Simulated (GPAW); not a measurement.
# Collinear magnetic orders of LaCo2P2 with GPAW, part 2 of 2

Does LaCo2P2 prefer parallel or opposed moments, or none?

GPAW 26.7.0; PBE; plane waves with GPAW's PAW setups, scalar-relativistic.

So far. Step 2 (Run 1 (ferro ++)): After 14 cycles the largest moment stands at 0.509 μB.

### 3. Order 2, typed as antiferro +-

Reversing part of the moments tests the sign of the couplings between them.

The input, order2.py:

```python
import json
import numpy as np
from ase import Atoms
from ase.parallel import paropen, parprint
from gpaw import GPAW

atoms = Atoms(['La', 'Co', 'Co', 'P', 'P'],
    cell=[[-1.90018932, 1.90018932, 5.50705003],
         [1.90018932, -1.90018932, 5.50705003],
         [1.90018932, 1.90018932, -5.50705003]],
    scaled_positions=[[0.0, 0.0, 0.0],
         [0.75, 0.25, 0.5],
         [0.25, 0.75, 0.5],
         [0.35034909, 0.35034909, 0.0],
         [0.64965091, 0.64965091, 0.0]],
    pbc=True,
    magmoms=[0.0, 2.0, -2.0, 0.0, 0.0])
atoms.calc = GPAW(mode={'name': 'pw', 'ecut': 700},
    xc='PBE',
    kpts={'size': (12, 12, 12), 'gamma': True},
    occupations={'name': 'fermi-dirac', 'width': 0.05},
    convergence={'density': 1e-05, 'energy': 1e-05},
    maxiter=200,
    symmetry={'tolerance': 1e-4},
    txt='order2.txt')
e = atoms.get_potential_energy(force_consistent=True)
res = {'free_energy': e, 'energy_sigma0': atoms.get_potential_energy(), 'fermi_energy': atoms.calc.get_fermi_level()}
res['moments'] = atoms.get_magnetic_moments().tolist()
res['total'] = atoms.get_magnetic_moment()
parprint('site moments (muB):', np.round(res['moments'], 3))
parprint(f"total moment: {res['total']:.3f} muB")
parprint(f'free energy: {e:.6f} eV')
atoms.calc.write('order2.gpw')
with paropen('results.json', 'w') as f:
    json.dump(res, f)
```

Launch:

```sh
$ OMP_NUM_THREADS=1 mpirun -n 8 gpaw python order2.py > order2.log
```

Numbers of over 12 decimals in the logs are rounded to 6 here.

The log of the run:

```text
UserWarning: The angles between your unit-cell vectors are 143.9, 143.9 and 52.0 degrees.  Results may be wrong!  Please Niggli-reduce your unit-cell so that the angles are closer to 90 degrees:

  from ase.build import niggli_reduce
  niggli_reduce(atoms)

UserWarning: The angles between your unit-cell vectors are 143.9, 143.9 and 52.0 degrees.  Results may be wrong!  Please Niggli-reduce your unit-cell so that the angles are closer to 90 degrees:

  from ase.build import niggli_reduce
  niggli_reduce(atoms)

UserWarning: The angles between your unit-cell vectors are 143.9, 143.9 and 52.0 degrees.  Results may be wrong!  Please Niggli-reduce your unit-cell so that the angles are closer to 90 degrees:

  from ase.build import niggli_reduce
  niggli_reduce(atoms)

UserWarning: The angles between your unit-cell vectors are 143.9, 143.9 and 52.0 degrees.  Results may be wrong!  Please Niggli-reduce your unit-cell so that the angles are closer to 90 degrees:

  from ase.build import niggli_reduce
  niggli_reduce(atoms)

UserWarning: The angles between your unit-cell vectors are 143.9, 143.9 and 52.0 degrees.  Results may be wrong!  Please Niggli-reduce your unit-cell so that the angles are closer to 90 degrees:

  from ase.build import niggli_reduce
  niggli_reduce(atoms)

UserWarning: The angles between your unit-cell vectors are 143.9, 143.9 and 52.0 degrees.  Results may be wrong!  Please Niggli-reduce your unit-cell so that the angles are closer to 90 degrees:

  from ase.build import niggli_reduce
  niggli_reduce(atoms)

UserWarning: The angles between your unit-cell vectors are 143.9, 143.9 and 52.0 degrees.  Results may be wrong!  Please Niggli-reduce your unit-cell so that the angles are closer to 90 degrees:

  from ase.build import niggli_reduce
  niggli_reduce(atoms)

UserWarning: The angles between your unit-cell vectors are 143.9, 143.9 and 52.0 degrees.  Results may be wrong!  Please Niggli-reduce your unit-cell so that the angles are closer to 90 degrees:

  from ase.build import niggli_reduce
  niggli_reduce(atoms)

site moments (muB): [-0. -0.  0. -0. -0.]
total moment: -0.000 muB
free energy: -36.918517 eV

--- order2.txt ---
Input parameters:
  mode=PW(ecut=700),
  convergence={'density': 1e-05, 'energy': 1e-05},
  kpts=MonkhorstPack(size=(12, 12, 12), gamma=True),
  maxiter=200,
  occupations=Occupations(name='fermi-dirac', width=0.05),
  symmetry=Symmetry(tolerance=0.0001),
  xc=XC(name='PBE')

Diagonalizing LCAO Hamiltonian
Converting LCAO to pw mode

       P

       PCo

            Co

       La

Atoms  # Å, Bohr magnetons
|   | symbol |         x |        y |        z |    initial magnetic moments |
|---|--------|-----------|----------|----------|-----------------------------|
| 0 |     La |  0.000000 | 0.000000 | 0.000000 | ( 0.0000,  0.0000,  0.0000) |
| 1 |     Co |  0.000000 | 1.900189 | 2.753525 | ( 0.0000,  0.0000,  2.0000) |
| 2 |     Co |  1.900189 | 0.000000 | 2.753525 | ( 0.0000,  0.0000, -2.0000) |
| 3 |      P | -0.000000 | 0.000000 | 3.858780 | ( 0.0000,  0.0000,  0.0000) |
| 4 |      P | -0.000000 | 0.000000 | 7.155320 | ( 0.0000,  0.0000,  0.0000) |

Unit cell  # Å
| periodic |         x |         y |         z |  lengths |     angles |
|----------|-----------|-----------|-----------|----------|------------|
|      yes | -1.900189 |  1.900189 |  5.507050 | 6.127727 | 143.869857 |
|      yes |  1.900189 | -1.900189 |  5.507050 | 6.127727 | 143.869857 |
|      yes |  1.900189 |  1.900189 | -5.507050 | 6.127727 |  52.021947 |

Number of symmetries: 8

BZ-sampling:
  Number of BZ points: 1728
  Number of IBZ points: 163

  Monkhorst-Pack size: [12, 12, 12]
  Monkhorst-Pack shift: [0.041667, 0.041667, 0.041667]

Plane wave coefficients: 3368
Cutoff: 700.0 eV

Spin-components: 2 (collinear spins)
Bands:           28
Projectors:      30
Spin-degeneracy: 1
Datatype:        complex128

Parallelization:
  kpt:    8
  domain: 1
  band:   1

Density:
  Valence electrons: 39.0
  Components: 2
  Grid points: [40 40 40]
  Charge: 0.0  # |e|

Potential:
  Grid points: [40 40 40]

[... setups left out ...]
Reference energy: -325524.369850  # eV

eigensolver:
  PPCG
  Converge bands: occupied
  niter=2

density mixing:
  MSR1-Mixer
  Pratt-step length: 0.05
  Maximum mixing coefficient: 0.75
  Old densities: 10
  SVD Regularization: 0.005
  Good broyden scale: 1.0
  Trust region scale: 1.0
  Backstep threshold: 4.0
  History deletion threshold: 6.0
  Fourier metric: weight=20.0, sigma=0.015

occupation numbers:
  Fermi-Dirac:
    width: 0.0500  # eV

poisson solver:
  ecut: 5600.0  # eV

xc functional:
  name: PBE with 2 nearest neighbor stencil

convergence criteria:
- Maximum integral of absolute [dens]ity change: 1e-05 electrons / valence electron
- Maximum [total energy] change in last 3 cyles: 1e-05 eV / valence electron
- Maximum integral of absolute [eigenst]ate change: 4e-08 eV^2 / valence electron
maximum number of iterations: 200

SCF iterations
|iter     |      energy | eigst |  dens |  magmom |
|---------|-------------|-------|-------|---------|
|iter:   1|       0s |  -37.143260 | +0.75 |       |  +0.0000|
|iter:   2|      15s |  -36.508532 | -0.65 | -0.83 |  -0.0000|
|iter:   3|      29s |  -36.357318 | -1.19 | -0.98 |  -0.0000|
|iter:   4|      43s |  -36.554921 | -1.34 | -1.13 |  +0.0000|
|iter:   5|      57s |  -36.725703 | -1.52 | -1.27 |  -0.0000|
|iter:   6|      71s |  -36.844157 | -1.68 | -1.61 |  +0.0000|
|iter:   7|      85s |  -36.876144 | -1.93 | -1.64 |  -0.0000|
|iter:   8|      99s |  -36.891876 | -1.98 | -1.86 |  +0.0000|
|iter:   9|     113s |  -36.891952 | -2.69 | -2.12 |  -0.0000|
|iter:  10|     128s |  -36.893256 | -3.65 | -2.49 |  -0.0000|
|iter:  11|     142s |  -36.893778 | -4.08 | -2.96 |  -0.0000|
|iter:  12|     156s |  -36.894015 | -4.11 | -3.29 |  +0.0000|
|iter:  13|     170s |  -36.894059c| -4.74 | -3.53 |  +0.0000|
|iter:  14|     184s |  -36.895758 | -3.29 | -3.29 |  +0.0000|
|iter:  15|     199s |  -36.894190 | -3.75 | -2.58 |  +0.0000|
|iter:  16|     213s |  -36.893996 | -3.76 | -2.98 |  -0.0000|
|iter:  17|     227s |  -36.894018c| -4.49 | -3.20 |  +0.0000|
|iter:  18|     241s |  -36.894042c| -4.87 | -3.66 |  +0.0000|
|iter:  19|     255s |  -36.894047c| -6.06 | -3.77 |  -0.0000|
|iter:  20|     269s |  -36.894048c| -6.35 | -4.07 |  -0.0000|
|iter:  21|     283s |  -36.894048c| -6.93 | -4.23 |  -0.0000|
|iter:  22|     295s |  -36.894048c| -7.49c| -4.59 |  -0.0000|
|iter:  23|     302s |  -36.894048c| -7.52c| -4.90 |  -0.0000|
|iter:  24|     309s |  -36.894048c| -8.00c| -5.30c|  -0.0000|

Converged in 24 steps
Energy contributions relative to reference atoms: (reference = -325524.369850)

Energy contributions:
  Kinetic:          50.916895
  Coulomb:         -41.649256
  Zero:             -0.721695
  External:          0.000000
  Xc:              -45.415524
  Entropy:          -0.048937
  Spinorbit:         0.000000
  ----------------------------
  Free energy:     -36.918517
  Extrapolated:    -36.894048

dipole moment: (-22.388520, -22.388518, -5.471096)  # |e|*Ang

Total magnetic moment: (0.000000, 0.000000, -0.000022)

Local magnetic moments
|        x |        y |         z |
|----------|----------|-----------|
| 0.000000 | 0.000000 | -0.000000 |  # La   0
| 0.000000 | 0.000000 | -0.000029 |  # Co   1
| 0.000000 | 0.000000 |  0.000009 |  # Co   2
| 0.000000 | 0.000000 | -0.000000 |  # P    3
| 0.000000 | 0.000000 | -0.000000 |  # P    4

Fermi level: 11.146
Eigenvalues  # (at kpt = [-0.000, -0.000, -0.000])
| band index |      eig [eV] | occ [0-1] |      eig [eV] | occ [0-1] |
|------------|---------------|-----------|---------------|-----------|
|          0 |       -21.373 |     1.000 |       -21.373 |     1.000 |
|        ... |               |           |               |           |
|         12 |         7.745 |     1.000 |         7.745 |     1.000 |
|         13 |         9.432 |     1.000 |         9.432 |     1.000 |
|         14 |         9.539 |     1.000 |         9.539 |     1.000 |
|         15 |         9.929 |     1.000 |         9.929 |     1.000 |
|         16 |        10.145 |     1.000 |        10.144 |     1.000 |
|         17 |        10.145 |     1.000 |        10.145 |     1.000 |
|         18 |        10.414 |     1.000 |        10.414 |     1.000 |
|         19 |        10.826 |     0.998 |        10.826 |     0.998 |
|         20 |        12.674 |     0.000 |        12.674 |     0.000 |
|         21 |        12.674 |     0.000 |        12.674 |     0.000 |
|         22 |        13.102 |     0.000 |        13.102 |     0.000 |
|         23 |        13.208 |     0.000 |        13.208 |     0.000 |
|         24 |        13.513 |     0.000 |        13.513 |     0.000 |
|         25 |        13.641 |     0.000 |        13.641 |     0.000 |
|         26 |        13.641 |     0.000 |        13.641 |     0.000 |
|         27 |        14.332 |     0.000 |        14.332 |     0.000 |

No gap
No difference between direct/indirect transitions
```

It took 5.6 min on 8 MPI ranks of Arm Neoverse V1, shared host; peak memory 3.5 GiB; 45 min of CPU time.

The spin moment in the augmentation sphere vanishes on all atoms.

Numbers from this step:

| Item | Value |
| --- | --- |
| final state | non-magnetic |

It lies 29.4 meV a seeded atom over the first start.

### 4. Run 3 (no spin polarisation)

This run holds no moments, which gives a state to set the others against.

nospin.py is the script of step 3 with these lines changed:

```diff
@@ -15,4 +15,3 @@
          [0.64965091, 0.64965091, 0.0]],
-    pbc=True,
-    magmoms=[0.0, 2.0, -2.0, 0.0, 0.0])
+    pbc=True)
 atoms.calc = GPAW(mode={'name': 'pw', 'ecut': 700},
@@ -24,11 +23,7 @@
     symmetry={'tolerance': 1e-4},
-    txt='order2.txt')
+    txt='nospin.txt')
 e = atoms.get_potential_energy(force_consistent=True)
 res = {'free_energy': e, 'energy_sigma0': atoms.get_potential_energy(), 'fermi_energy': atoms.calc.get_fermi_level()}
-res['moments'] = atoms.get_magnetic_moments().tolist()
-res['total'] = atoms.get_magnetic_moment()
-parprint('site moments (muB):', np.round(res['moments'], 3))
-parprint(f"total moment: {res['total']:.3f} muB")
 parprint(f'free energy: {e:.6f} eV')
-atoms.calc.write('order2.gpw')
+atoms.calc.write('nospin.gpw')
 with paropen('results.json', 'w') as f:
```

Launch:

```sh
$ OMP_NUM_THREADS=1 mpirun -n 8 gpaw python nospin.py > nospin.log
```

The log of the run:

```text
UserWarning: The angles between your unit-cell vectors are 143.9, 143.9 and 52.0 degrees.  Results may be wrong!  Please Niggli-reduce your unit-cell so that the angles are closer to 90 degrees:

  from ase.build import niggli_reduce
  niggli_reduce(atoms)

[...]
|          0 |       -21.373 |     2.000 |
|        ... |               |           |
|         12 |         7.745 |     2.000 |
|         13 |         9.432 |     2.000 |
|         14 |         9.539 |     2.000 |
|         15 |         9.929 |     2.000 |
[...]
|         24 |        13.513 |     0.000 |
|         25 |        13.641 |     0.000 |
|         26 |        13.641 |     0.000 |
|         27 |        14.332 |     0.000 |

No gap
No difference between direct/indirect transitions

[key lines of the parts left out:]
Free energy:     -36.918517
Converged in 13 steps
dipole moment: (-22.388522, -22.388522, -5.471111)  # |e|*Ang
Fermi level: 11.146
```

Run time: 99 s. Hardware: 8 MPI ranks; peak memory 2.9 GiB; 13 min of CPU time.

Numbers from this step:

```
final state : non-magnetic (no spin polarisation)
```

It lies 29.4 meV a seeded atom over the first start.

### 5. Ranking

These are free energies at a smearing of 0.05 eV, so its entropy term is in the differences. They are divided by the number of seeded atoms, so that cells of unlike size compare.

Orders:

| start | final state | typed order kept | energy over the lowest (meV a seeded atom) | largest site moment (μB) | net moment (μB a primitive cell) | mesh matched | CPU time (s) |
| --- | --- | --- | --- | --- | --- | --- | --- |
| ferro ++ | ferromagnetic | yes | 0 | 0.5091 | 1.032 | yes | 1752 |
| antiferro +- | non-magnetic | no | 29.37 | 0 | 0 | yes | 2689 |
| no spin polarisation | non-magnetic | - | 29.37 | 0 | 0 | yes | 792 |

### 6. Outcome

```yaml
lowest_state_found: ferromagnetic (typed ferro ++)
largest_site_moment: 0.509 μB
next_state: non-magnetic, 29.4 meV a seeded atom higher
energy_gained_by_spin_polarisation: 29.4 meV a seeded atom
```

**Reading.** The lowest state found is ferromagnetic, reached from the start ferro ++, with moments up to 0.509 μB. Spin polarisation gains little. 1 start left the typed pattern (a sign turned or a seeded moment died), so such an energy belongs to the state reached, not the one typed. Only 3 starts are shown; other collinear patterns, canted and longer-period orders are not. Computed site moments are spin alone, inside the augmentation sphere; measured ones also hold the orbital part and what lies outside the sphere, and fluctuations can lower them.

Calculation against experiment:

```
        quantity  measured             PBE
moment (Co) (μB)      0.44  0.51 (+15.7 %)
```

Measured values from arxiv:2107.02560 (2021).

Verdict: The moment is off by +15.7 %. No cell relaxation is part of this session.

[Logs and program files are shortened in this print: banners, set-up blocks, solver, clock and traceback lines can be left out without a mark of their own.]

[Logs are printed without paths, hosts, clocks, repeated set-up lines and the standing remarks that a program may print on its own settings, such as how far it seeks lower states.]

[Hosts, paths, dates, database ids (printed as entryN), source tags and the programs' standing remarks are cut or masked in the printed files.]

[Where a cell is said to come from a database of computed structures, the database is the Materials Project.]
